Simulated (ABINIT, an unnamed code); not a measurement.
# Rb3Sb (Fm-3m): Bethe-Salpeter spectra with ABINIT, part 3 of 3

Wanted: excitons and ε₂ of Rb3Sb (Fm-3m), with cost.

ABINIT 10.8.3 and the unnamed code; LDA and many-body steps on it, plane waves. Known limits of the many-body steps: not at the basis limit; screening runs away on this mesh; no spin-orbit coupling; coarse k mesh; bindings not settled in the k mesh.

So far. Step 13 (Empty states on the mesh, 4×4×4 mesh, 41 bands): On this mesh the gap is 0.520 eV.

**14. Denser, shifted k mesh (4×4×4)**

This step: Bethe-Salpeter equation on LDA with a scissors shift, plane waves, norm-conserving pseudopotentials.

File run.abi:

```
acell 3*1.0 Angstrom
rprim 
  0.000000000000 4.431586290100 4.431586290100
  4.431586290100 0.000000000000 4.431586290100
  4.431586290100 4.431586290100 0.000000000000
ntypat 2
znucl 37 51
natom 4
typat 1 1 1 2
xred 
  0.000000000000 0.000000000000 0.000000000000
  0.750000000000 0.750000000000 0.750000000000
  0.250000000000 0.250000000000 0.250000000000
  0.500000000000 0.500000000000 0.500000000000
pp_dirpath "pseudos"
pseudos "Rb.upf, Sb.upf"
ecut 40
ngkpt 4 4 4
nshiftk 1
shiftk 0.11 0.21 0.31
kptopt 3
chksymbreak 0
istwfk *1
occopt 1
irdwfk 1
optdriver 99
bs_calctype 1
mbpt_sciss 0.588 eV
bs_loband 23
nband 36
bs_exchange_term 1
bs_coulomb_term 21
bs_coupling 0
bs_algorithm 2
bs_freq_mesh 0 7 0.05 eV
zcut 0.15 eV
ecuteps 3
ecutwfn 20
inclvkb 2
mdf_epsinf 8.48
irdden 1
bs_haydock_niter 300
bs_haydock_tol -0.02 0
indata_prefix "in"
outdata_prefix "out"
tmpdata_prefix "tmp"
```

On the command line:

```bash
$ OMP_NUM_THREADS=1 mpirun -n 4 abinit run.abi > log
```

Numbers of over 12 decimals in the logs are rounded to 6 here.

The log of the run:

```text
.Version 10.8.3 of ABINIT. v10.8.2 released Aug 2026.

 Symmetries : space group Fm -3 m (#225); Bravais cF (face-center cubic)
[... echo of the input left out ...]
== DATASET  1 ==================================================================
-   mpi_nproc: 4, omp_nthreads: 1 (-1 if OMP is not activated)

--- !DatasetInfo
iteration_state: {dtset: 1, }
dimensions: {natom: 4, nkpt: 64, mband: 36, nsppol: 1, nspinor: 1, nspden: 1, mpw: 5041, }
cutoff_energies: {ecut:  20.0, pawecutdg:  -1.0, }
[...]
0.0500  10.2487   0.0965   7.8082   0.0221   8.1697   0.0334
   0.1000  10.2898   0.1976   7.8189   0.0445   8.1855   0.0674
[...]
0.4000  11.2179   1.3598   8.0459   0.2024   8.5307   0.3301
   0.4500  11.4824   1.8330   8.1152   0.2368   8.6399   0.3957

== END DATASET(S) ==============================================================
================================================================================

 -outvars: echo values of variables after computation  --------
           etotal      0.0000000000E+00
            nband          36
             nkpt          64
          spgroup         225
 [... the other variables as echoed above ...]

 Calculation completed.
```

Numbers from this step:

```yaml
direct_gap_of_the_transition_levels: 1.258 eV
transitions_in_the_window: 2112
coulomb_term_of_one_mesh_cell: 0.2158 eV
```

**15. Window without empty bands**

Edit run.abi of step 14 so:

```diff
@@ -17,6 +17,6 @@
 ecut 40
-ngkpt 4 4 4
+ngkpt 2 2 2
 nshiftk 1
-shiftk 0.11 0.21 0.31
-kptopt 3
+shiftk 0 0 0
+kptopt 1
 chksymbreak 0
@@ -29,16 +29,13 @@
 bs_loband 23
-nband 36
+nband 25
 bs_exchange_term 1
-bs_coulomb_term 21
+bs_coulomb_term 11
 bs_coupling 0
-bs_algorithm 2
-bs_freq_mesh 0 7 0.05 eV
+bs_algorithm 1
+bs_freq_mesh 0 4 0.05 eV
 zcut 0.15 eV
-ecuteps 3
+ecuteps 3.6
 ecutwfn 20
 inclvkb 2
-mdf_epsinf 8.48
-irdden 1
-bs_haydock_niter 300
-bs_haydock_tol -0.02 0
+irdscr 1
 indata_prefix "in"
```

The log of the run:

```text
.Version 10.8.3 of ABINIT. v10.8.2 released Aug 2026.

 Symmetries : space group Fm -3 m (#225); Bravais cF (face-center cubic)
================================================================================
 Values of the parameters that define the memory need of the present run
     intxc =       0    ionmov =       0      iscf =       7    lmnmax =       6
     lnmax =       6     mgfft =      48  mpssoang =       3    mqgrid =    3001
     natom =       4  nloc_mem =       1    nspden =       1   nspinor =       1
    nsppol =       1      nsym =      48    n1xccc =    2501    ntypat =       2
    occopt =       1   xclevel =       1
-    mband =          25        mffmem =           1         mkmem =           1
       mpw =        5029          nfft =      110592          nkpt =           3
================================================================================
  Rough estimation (10% accuracy) of disk space for files :
================================================================================

--------------------------------------------------------------------------------
------------- Echo of variables that govern the present computation ------------
--------------------------------------------------------------------------------
 -outvars: echo values of preprocessed input variables --------
            acell      1.8897261259E+00  1.8897261259E+00  1.8897261259E+00 Bohr

     bs_algorithm           1
     bs_freq_mesh      0.00000000E+00  1.46997289E-01  1.83746611E-03 Hartree
        bs_loband          23
      chksymbreak           0
             ecut      2.00000000E+01 Hartree
          ecuteps      3.60000000E+00 Hartree
          ecutwfn      2.00000000E+01 Hartree
-          fftalg         312
           irdscr           1
[...]
- 37.00000   9.00000  180309                  znucl, zion, pspdat
12 -1012 2 -1 2226                            pspcod,pspxc,lmax,lloc,mmax
     nproj     2     2     2
  pspatm : epsatm=   34.43095479
         --- l  ekb(1:nproj) -->
[...]
pspatm: atomic psp has been read  and splines computed

- Sb Generated using ONCVPSP code by D. R. Hamann
- 51.00000  23.00000  180309                  znucl, zion, pspdat
12 -1012 2 -1 1416                            pspcod,pspxc,lmax,lloc,mmax
     nproj     2     2     2
  pspatm : epsatm=   28.31692806
         --- l  ekb(1:nproj) -->
[...]
1    3.688000   -0.447498
             2   -2.897051   -0.798973
 pspatm: atomic psp has been read  and splines computed

   6.58048962E+03                                ecore*ucvol(ha*bohr**3)
--------------------------------------------------------------------------------

 ==== K-mesh for the wavefunctions ====
 Number of points in the irreducible wedge :     3
 Reduced coordinates and weights :

     1)     0.00000000E+00  0.00000000E+00  0.00000000E+00       0.12500
     2)     5.00000000E-01  0.00000000E+00  0.00000000E+00       0.50000
     3)     5.00000000E-01  5.00000000E-01  0.00000000E+00       0.37500

 Together with 48 symmetry operations and time-reversal symmetry
 yields     8 points in the full Brillouin Zone.

 ==== Q-mesh for the screening function ====
 Number of points in the irreducible wedge :     3
 Reduced coordinates and weights :

     1)     0.00000000E+00  0.00000000E+00  0.00000000E+00       0.12500
     2)     5.00000000E-01  0.00000000E+00  0.00000000E+00       0.50000
     3)     5.00000000E-01  5.00000000E-01  0.00000000E+00       0.37500

 Together with 48 symmetry operations and time-reversal symmetry
 yields     8 points in the full Brillouin Zone.

--- !ERROR
message: |
    BSp%nbnds cannot be smaller than homo
    while BSp%nbnds = 25 and Dtset%nelect =    50.00

--- !ERROR
message: |
    BSp%nbnds cannot be smaller than homo
    while BSp%nbnds = 25 and Dtset%nelect =    50.00

--- from the log ---
BSp%nbnds cannot be smaller than homo
    while BSp%nbnds = 25 and Dtset%nelect =    50.00
```

The run stopped with an error.

The program's words: BSp%nbnds cannot be smaller than homo while BSp%nbnds = 25 and Dtset%nelect =    50.00

The fault put into this input: window without empty bands.

**16. The runs together**

| run | mesh | transitions | broadening (eV) | direct gap (eV) | lowest state (eV) | binding (eV) | mesh cell's term (eV) | tallest peak (eV) | height |
| --- | --- | --- | --- | --- | --- | --- | --- | --- | --- |
| excitons | 2×2×2 | 264 | 0.15 | 1.028 | 1.036 | -0.009 | 0.032 | 1.05 | 188 |
| triplet (no exchange term) | 2×2×2 | 72 | 0.15 | 1.028 | 0.969 | 0.059 | 0.032 | - | - |
| beyond Tamm-Dancoff | 2×2×2 | 72 | 0.15 | 1.028 | 1.030 | -0.002 | 0.032 | 1.05 | 178 |
| RPA with local fields (no direct term) | 2×2×2 | 264 | 0.15 | 1.028 | - | - | - | 1.75 | 29.5 |
| model screening | 2×2×2 | 264 | 0.15 | 1.028 | - | - | 0.432 | 0.70 | 180 |
| denser, shifted k mesh (4×4×4) | 4×4×4 | 2112 | 0.15 | 1.258 | - | - | 0.216 | 2.90 | 9.57 |
| denser, shifted k mesh (4×4×4) | 4×4×4 | 2112 | 0.15 | 1.258 | - | - | 0.216 | 2.90 | 9.57 |

**17. Summary of results**

```
excitons                               : lowest state 1.036 eV (not settled in the k mesh)
triplet (no exchange term)             : lowest state 0.969 eV (not settled in the k mesh)
beyond Tamm-Dancoff                    : lowest state 1.030 eV (not settled in the k mesh)
RPA with local fields (no direct term) : tallest peak 1.8 eV
model screening                        : tallest peak 0.7 eV
denser, shifted k mesh (4×4×4)         : tallest peak 2.9 eV
denser, shifted k mesh (4×4×4)         : tallest peak 2.9 eV
```

In words: On the 2×2×2 mesh the lowest exciton lies at 1.036 eV, -0.009 eV below the direct gap; one cell of the mesh carries a screened Coulomb term of 0.03 eV, so this binding is not shown settled. Triplet (no exchange term), against «excitons (2×2×2)»: the lowest state moves by −0.068 eV (keys changed: nband, bs_exchange_term and bs_freq_mesh). Triplets are dark. Beyond Tamm-Dancoff, against «excitons (2×2×2)»: the lowest state moves by −0.006 eV (keys changed: nband, bs_coupling and bs_freq_mesh). RPA with local fields (no direct term), against «excitons (2×2×2)»: the tallest peak goes from 1.05 eV to 1.75 eV (keys changed: bs_coulomb_term, bs_algorithm, bs_haydock_niter and bs_haydock_tol). Model screening, against «excitons (2×2×2)»: the tallest peak goes from 1.05 eV to 0.70 eV (keys changed: bs_coulomb_term, bs_algorithm, irdscr, mdf_epsinf, irdden, bs_haydock_niter and bs_haydock_tol). Denser, shifted k mesh (4×4×4), against «model screening (2×2×2)»: the tallest peak goes from 0.70 eV to 2.90 eV (keys changed: ngkpt, shiftk, kptopt and ecuteps). Denser, shifted k mesh (4×4×4), against «denser, shifted k mesh (4×4×4)»: the tallest peak stays. For «beyond Tamm-Dancoff» the program prints the energy to 0.01 eV alone, so further digits and smaller shifts mean nothing. A rigid shift treats all transitions alike. In the G0W0 table the openings from the upper filled bands to the empty bands at the same k run from +0.48 to +0.58 eV (median +0.57), where the shift is +0.59 eV, so peaks stand off by such differences. Lines within a few meV of each other can be one level split by numerical noise, or distinct levels. Screening is static and electronic alone, and only transitions inside the band window count. The 2×2×2 mesh is coarse for this cell, which bears on the long-range parts of exchange and screening. The many-body steps are scalar-relativistic: spin-orbit coupling is not in them.

[Paths, hosts, dates, memory and timing lines, banners, echoed tables and standing remarks are left out of the program output.]

[Logs are printed without paths, hosts, clocks, repeated set-up lines and the standing remarks that a program may print on its own settings, such as how far it seeks lower states.]

[Runs of the session that timed out or met a known fault of the program may be left out.]

[Hosts, paths, dates, database ids (printed as entryN), source tags and the programs' standing remarks are cut or masked in the printed files.]

[G0W0 gaps are taken among the corrected bands and points alone; a level outside them can change the order at an edge.]

[Where the unnamed code stands beside ABINIT at settings called matched, ABINIT's density can come from a denser mesh and the files from another edition; pairs whose starting gaps differed by over 0.03 eV were left out, so agreement reads better than it is.]
